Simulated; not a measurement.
# From r2SCAN to G0W0: Cs2AgSbBr6 (Fm-3m)

How far does one-shot GW move the r2SCAN gap of Cs2AgSbBr6 (Fm-3m)?

Method: r2SCAN, then G0W0 on it, plane waves, PAW.

**What was measured.**

- Gap 2.18 eV: indirect optical gap from Tauc plot; photothermal deflection spectroscopy; film (solution-processed film on quartz, about 200 nm thick) (“Bandgap Lowering in Mixed Alloys of Cs2Ag(SbxBi1-x)Br6 Double Perovskite Thin Films”, 2020, arxiv:2007.00388).

This is a report of a sequence of runs, with most program output left out.

In doubt: one-shot GW on d or f shells is unsure (step 3), so the values of those runs are not to be relied on.

## Step 1: Set-up

Symmetry: Fm-3m, No. 225, cubic system. The conventional cell has a = 11.379 Å, b = 11.379 Å, c = 11.379 Å, α = 90.00°, β = 90.00°, γ = 90.00°. Nearest to Cs lie 12 Br at 4.02 Å. Nearest to Ag lie 6 Br at 2.86 Å. Nearest to Sb lie 6 Br at 2.83 Å. Nearest to Br lie 1 Sb at 2.83 Å and 1 Ag at 2.86 Å and 4 Cs at 4.02 Å. Farther neighbours and most contacts between anions are not listed.

The cell and positions are those that the Materials Project relaxed with its own functionals (PBE, PBE+U or r2SCAN), kept fixed. Spin-orbit coupling is left out unless a step names it.

## Step 2: Bands along the symmetry lines

Levels along a band path, at the cheap level, show where the edges lie and whether the meshes to come will hold them.

This step: DFT, r2SCAN, plane waves, PAW; PAW set soft_1.

input.yaml

```yaml
crystal:
  lattice:
    - [0.0, 5.689253, 5.689253]
    - [5.689253, 0.0, 5.689253]
    - [5.689253, 5.689253, 0.0]
  atoms:
    - { symbol: Cs, position: [0.75, 0.75, 0.75] }
    - { symbol: Cs, position: [0.25, 0.25, 0.25] }
    - { symbol: Ag, position: [0.5, 0.5, 0.5] }
    - { symbol: Sb, position: [0.0, 0.0, 0.0] }
    - { symbol: Br, position: [0.751554, 0.248446, 0.248446] }
    - { symbol: Br, position: [0.248446, 0.248446, 0.751554] }
    - { symbol: Br, position: [0.248446, 0.751554, 0.751554] }
    - { symbol: Br, position: [0.248446, 0.751554, 0.248446] }
    - { symbol: Br, position: [0.751554, 0.248446, 0.751554] }
    - { symbol: Br, position: [0.751554, 0.751554, 0.248446] }
kpoints:
  mp_grid: { grid: [4, 4, 4] }
  band_path:
    path:
      - [[0.0, 0.0, 0.0], [0.5, 0.0, 0.5], [0.625, 0.25, 0.625]]
      - [[0.375, 0.375, 0.75], [0.0, 0.0, 0.0], [0.5, 0.5, 0.5], [0.5, 0.25, 0.75], [0.5, 0.0, 0.5]]
    npoints: 10
hamiltonian:
  xc: r2scan
  pseudopotentials: { kind: paw, paw: { folder: soft_1 } }
scf:
  occupations: { method: fermi_dirac, width: 0.02 }
  n_extra_bands: 7
output:
  eigenvalues: true
  forces: true
  stress: true
  write_density: true
  write_potential: true
  elf: true
  volumetric_format: npy
```

On the command line:

```console
$ dft run input.yaml --threads 3 --pin off --max-ram 92160MiB --backend cuda --events-out ev --progress --plain --runs-dir out --devices 1 --max-vram 13GiB
```

Run time: 12 s. Hardware: 1 × NVIDIA H100 80GB HBM3 (shared by 6 runs) with 3 threads of AMD EPYC 7R13 (Zen 3), shared host; peak memory 1.7 GiB.

Numbers from this step:

| Item | Value |
| --- | --- |
| pressure | -0.8310 GPa |
| filled bands | 47 |
| gap | 1.203 eV |
| valence top at | X |
| conduction bottom at | L |
| least direct gap | 2.214 eV |

The gap is indirect, with the least direct gap 1.01 eV higher.

The electronic bands at the labelled points (eV, zero at the top of the highest nominally filled band):

| point | band 44 | band 45 | band 46 | band 47 | band 48 | band 49 | band 50 | band 51 |
| --- | --- | --- | --- | --- | --- | --- | --- | --- |
| Γ | -1.44 | -1.44 | -1.07 | -1.07 | 2.24 | 2.24 | 2.24 | 4.02 |
| halfway | -1.71 | -1.45 | -1.08 | -1.07 | 2.45 | 2.45 | 2.58 | 4.71 |
| X | -1.78 | -1.46 | -1.08 | 0.00 | 2.64 | 2.64 | 2.93 | 4.38 |
| halfway | -1.77 | -1.49 | -1.17 | -0.04 | 2.47 | 2.76 | 2.91 | 4.60 |
| U | -1.75 | -1.61 | -1.35 | -0.19 | 2.18 | 2.86 | 3.07 | 5.06 |
| jump to K | -1.75 | -1.61 | -1.35 | -0.19 | 2.18 | 2.86 | 3.07 | 5.06 |
| halfway | -1.66 | -1.55 | -1.52 | -1.15 | 1.93 | 2.50 | 3.18 | 4.79 |
| Γ | -1.44 | -1.44 | -1.07 | -1.07 | 2.24 | 2.24 | 2.24 | 4.02 |
| halfway | -1.58 | -1.54 | -1.38 | -1.38 | 1.74 | 2.83 | 2.83 | 4.56 |
| L | -1.72 | -1.53 | -1.53 | -1.15 | 1.20 | 3.42 | 3.42 | 5.33 |
| halfway | -1.72 | -1.68 | -1.51 | -0.55 | 1.67 | 3.12 | 3.27 | 5.60 |
| W | -1.68 | -1.68 | -1.57 | -0.11 | 2.46 | 2.80 | 2.80 | 5.20 |
| halfway | -1.77 | -1.52 | -1.27 | -0.06 | 2.53 | 2.69 | 2.89 | 4.78 |
| X | -1.78 | -1.46 | -1.08 | 0.00 | 2.64 | 2.64 | 2.93 | 4.38 |

Valence density in the ac plane of the conventional cell at fractional y = 0.000, with atoms of Ag and Sb and Br within 0.2 Å of it. It is the smooth field of the valence electrons, not physical close to the nuclei.

Ten steps, logarithmic in the rise over the least value, from '0' (0 e/Å³) to '9' (18 e/Å³), each cell a mean:
```
87422343343213689742124324321258
43211233332101355421113333211124
21100011111000111100001111100112
32100000000001122210000000000122
43310000000012344321000000001234
03320000000013421332000000001342
34320000000013432432000000001243
33210000000002333321000000000133
21100000000001122210000000000011
22100112221001122210011222100012
75311234433112466521123443211246
98521342033223689742234213321379
97421243243212588742234334321368
54211133332111244321123333210135
11000011111001122110001111100011
22100000000001223210000000000112
43210000000012344331000000001234
13320000000013420332000000001342
24320000000012433432000000001343
33210000000001333321000000000233
22100000000000112110000000000112
22100112221000122210011222100112
65211234432112467531123443311246
97422342133213799852134203322368
```
Columns run along a (11.4 Å), rows up along c (11.4 Å), edges of the conventional cell, whose origin can differ from the input's. Atoms in or near the plane, at fractional coordinates: Ag at (0.50, 0.00), Ag at (0.00, 0.50), Sb at (0.00, 0.00), Sb at (0.50, 0.50), Br at (0.25, 0.00), Br at (0.75, 0.50), Br at (0.00, 0.25), Br at (0.50, 0.75), Br at (0.75, 0.00), Br at (0.25, 0.50), Br at (0.50, 0.25), Br at (0.00, 0.75).

ELF in the ac plane of the conventional cell at fractional y = 0.000, with atoms of Ag and Sb and Br within 0.2 Å of it. It is the smooth field of the valence electrons, not physical close to the nuclei.

Ten even steps from '0' (0.00) to '9' (0.88), each cell a mean:
```
12445884379612567531388436974431
34423799998411244321279999852344
44211378985100111110037898510234
77531024420014667653002443102467
78974100000268987997400000026898
05997200001589821699720000158982
37996200000489942799620000048994
99862000100147988986200110014799
44310136652013566542013665201234
21101589996312344431158999620012
54213799899634432343489889951135
86413882149744311144587215961257
75313884369744311244588437961256
43212799998523443442379999841124
11100378985102344421137898510011
76530024431024677753102442001466
79974000000268987897410000026898
16997200001589820599720000158982
27996200000489943799620000048994
89862001100147999986200010014798
65420136652012344431013665201356
44311589996200122110158999631234
23434898899511355421379989963443
11445872159612578641388214974431
```
Columns run along a (11.4 Å), rows up along c (11.4 Å), edges of the conventional cell, whose origin can differ from the input's. Atoms in or near the plane, at fractional coordinates: Ag at (0.50, 0.00), Ag at (0.00, 0.50), Sb at (0.00, 0.00), Sb at (0.50, 0.50), Br at (0.25, 0.00), Br at (0.75, 0.50), Br at (0.00, 0.25), Br at (0.50, 0.75), Br at (0.75, 0.00), Br at (0.25, 0.50), Br at (0.50, 0.25), Br at (0.00, 0.75).

## Step 3: One-shot GW

Now the one-shot GW correction: screening in the RPA, then the self-energy of the levels asked for. This step takes PAW set soft_1 files.

This step: G0W0 on r2SCAN, plane waves, PAW; PAW set soft_1.

input.yaml, the sections that differ from step 2:

```yaml
kpoints:
  mp_grid: { grid: [2, 2, 2] }
scf:
  occupations: { method: fixed }
gw:
  n_empty_bands: 1099
  ecut_chi: 120.0
  qp_bands: [v3, c3]
  qp_kpoints: band_edges
  screening: { model: contour_deformation }
# crystal, hamiltonian: as in step 2
# output: removed
```

It took 26 s on 1 × NVIDIA H100 80GB HBM3 (shared by 6 runs) with 3 threads; peak memory 3.2 GiB; 43 s of CPU time.

This step gave:

```
bands summed                                 : 1146
RPA ε∞ on this mesh (eigenvalues)            : 5.267, 5.267, 5.267
plane waves in the screening matrix          : 1067
q-points in the mesh                         : 8
G0W0 gap on the mesh                         : 1.944 eV
k of the valence top                         : 0, -0.5, -0.5
k of the conduction bottom                   : 0, 0, -0.5
starting gap on the mesh                     : 1.184 eV
Z at the valence top                         : 0.7587
Z at the conduction bottom                   : 0.7792
least direct G0W0 gap on the computed points : 3.205 eV
```

The gap on the mesh goes from 1.18 eV to 1.94 eV, a correction of +0.76 eV. Between the two edge states, bare exchange in place of the xc potential would open the gap by 6.14 eV, and correlation takes back 5.38 eV.

Limits: finite bands, cutoff and mesh; d shell near the gap, gap tends to lie low; no spin-orbit coupling; coarse k mesh. v1 is the top filled band, c1 the lowest empty one. The levels before and after the correction (eV, zero at the valence-band top of each column):

|  | conduction bottom | valence top |
| --- | --- | --- |
| Kohn-Sham | 1.18 | 0.00 |
| G0W0 | 1.94 | 0.00 |

|  | level | occupation | energy (eV) |
| --- | --- | --- | --- |
| Kohn-Sham | (0 0 -0.5) v3-v2 | 2 | -1.520 |
| Kohn-Sham | (0 0 -0.5) v1 | 2 | -1.154 |
| Kohn-Sham | (0 0 -0.5) c1 | 0 | 1.184 |
| Kohn-Sham | (0 0 -0.5) c2-c3 | 0 | 3.399 |
| Kohn-Sham | (0 -0.5 -0.5) v3 | 2 | -1.448 |
| Kohn-Sham | (0 -0.5 -0.5) v2 | 2 | -1.069 |
| Kohn-Sham | (0 -0.5 -0.5) v1 | 2 | 0.000 |
| Kohn-Sham | (0 -0.5 -0.5) c1-c2 | 0 | 2.616 |
| Kohn-Sham | (0 -0.5 -0.5) c3 | 0 | 2.910 |
| G0W0 | (0 0 -0.5) v3-v2 | 2 | -1.741 |
| G0W0 | (0 0 -0.5) v1 | 2 | -1.261 |
| G0W0 | (0 0 -0.5) c1 | 0 | 1.944 |
| G0W0 | (0 0 -0.5) c2-c3 | 0 | 4.297 |
| G0W0 | (0 -0.5 -0.5) v3 | 2 | -1.797 |
| G0W0 | (0 -0.5 -0.5) v2 | 2 | -1.121 |
| G0W0 | (0 -0.5 -0.5) v1 | 2 | 0.000 |
| G0W0 | (0 -0.5 -0.5) c1-c2 | 0 | 3.452 |
| G0W0 | (0 -0.5 -0.5) c3 | 0 | 3.778 |

How the two edges are built up, in eV (the quasiparticle level is the starting level plus Σx plus Σc less Vxc):

| run | edge | start | Σx | Σc | Vxc | Z | QP |
| --- | --- | --- | --- | --- | --- | --- | --- |
| G0W0 | valence top | 3.75 | -23.07 | 1.86 | -20.75 | 0.76 | 3.28 |
| G0W0 | conduction bottom | 4.94 | -9.35 | -3.52 | -13.16 | 0.78 | 5.23 |

## Step 4: Spin-orbit coupling

The many-body steps leave out spin-orbit coupling, so its effect is taken from a two-component run, with twice the bands.

This step: DFT, r2SCAN with spin-orbit coupling, plane waves, PAW; PAW set soft_1.

Changes to input.yaml since step 3:

```diff
@@ -17,13 +17,29 @@
 kpoints:
-  mp_grid: { grid: [2, 2, 2] }
+  mp_grid: { grid: [4, 4, 4] }
+  band_path:
+    path:
+      - [0.0, 0.0, 0.0]
+      - [0.5, 0.0, 0.5]
+      - [0.625, 0.25, 0.625]
+      - [0.375, 0.375, 0.75]
+      - [0.5, 0.5, 0.5]
+      - [0.5, 0.25, 0.75]
+      - [0.5, 0.4, 0.6]
+    npoints: 1
 hamiltonian:
   xc: r2scan
-  pseudopotentials: { kind: paw, paw: { folder: soft_1 } }
+  pseudopotentials: { kind: paw_fr, paw: { folder: soft_1 } }
 scf:
-  occupations: { method: fixed }
-gw:
-  n_empty_bands: 1099
-  ecut_chi: 120.0
-  qp_bands: [v3, c3]
-  qp_kpoints: band_edges
-  screening: { model: contour_deformation }
+  occupations: { method: fermi_dirac, width: 0.02 }
+  n_extra_bands: 14
+magnetization:
+  noncollinear: true
+  spin_orbit: true
+output:
+  eigenvalues: true
+  forces: true
+  stress: true
+  write_density: true
+  write_potential: true
+  elf: true
+  volumetric_format: npy
```

Run time: 18 s. Hardware: 1 × NVIDIA H100 80GB HBM3 (shared by 6 runs) with 3 threads; peak memory 2.2 GiB.

This step gave:

| Item | Value |
| --- | --- |
| pressure | -0.8146 GPa |
| gap | 1.165 eV |
| valence top at | X |
| conduction bottom at | L |
| least direct gap | 2.159 eV |

The gap stands −0.04 eV against r2SCAN.

With spin-orbit coupling the r2SCAN gap goes from 1.203 eV to 1.165 eV, a change of −0.038 eV, read at the same corners and edge points and on the mesh. Added to the G0W0 gap, 1.944 eV, it gives 1.906 eV.

## Step 5: Summary of results

```yaml
r2scan_gap: 1.20 eV, indirect
g0w0_gap_on_the_mesh: 1.94 eV, from k = (0.000, -0.500, -0.500) to k = (0.000, 0.000, -0.500)
with_the_spin_orbit_change: 1.91 eV
gw_settings: 2×2×2 mesh, 1099 empty bands, screening to 120 eV, PAW set soft_1 files
known_limits: not at the basis limit; d shell near the gap, gap tends to lie low; coarse k mesh
```

The correction moves the gap on the mesh from 1.18 eV to 1.94 eV (+0.76 eV): the valence edge shifts by −0.47 eV and the conduction edge by +0.29 eV on the run's own scale. Z is 0.76 and 0.78 at the edges, as usual for well-defined quasiparticles. The GW step took 26 s, about 2.3 times the 12 s of the r2SCAN step. Bands and cutoff are finite, so the gap is not at the basis limit. The miss can reach some tenths of an eV and take either sign; the mesh is an error of its own. Against experiment, by G0W0@r2SCAN with the spin-orbit change: the gap of 1.91 eV lies −0.27 eV from the measured 2.18 eV (indirect, 2020). The calculation has static nuclei and no excitons; a measured gap holds zero-point and thermal motion, which mostly lowers it. The 2×2×2 mesh is coarse for this cell (its supercell is 16 Å along the shortest edge). The RPA ε∞ on it, from the r2SCAN start, is 5.27; such meshes misread the long-range screening, most where the gap is narrow. A d shell, filled or nearly so, lies near the gap. One-shot GW converges very slowly in bands there, not always from below, and on a semilocal start the gap tends to come out low; starts rich in exact exchange can overshoot instead.

[Paths, hosts, dates, memory and timing lines, banners, echoed tables and standing remarks are left out of the program output.]

[Logs are printed without paths, hosts, clocks, repeated set-up lines and the standing remarks that a program may print on its own settings, such as how far it seeks lower states.]

[Runs of the session that timed out or met a known fault of the program may be left out.]

[Cells called generated may have been cut or substituted from an entry of the Crystallography Open Database or the Materials Project.]

[Hosts, paths, dates, database ids (printed as entryN), source tags and the programs' standing remarks are cut or masked in the printed files.]
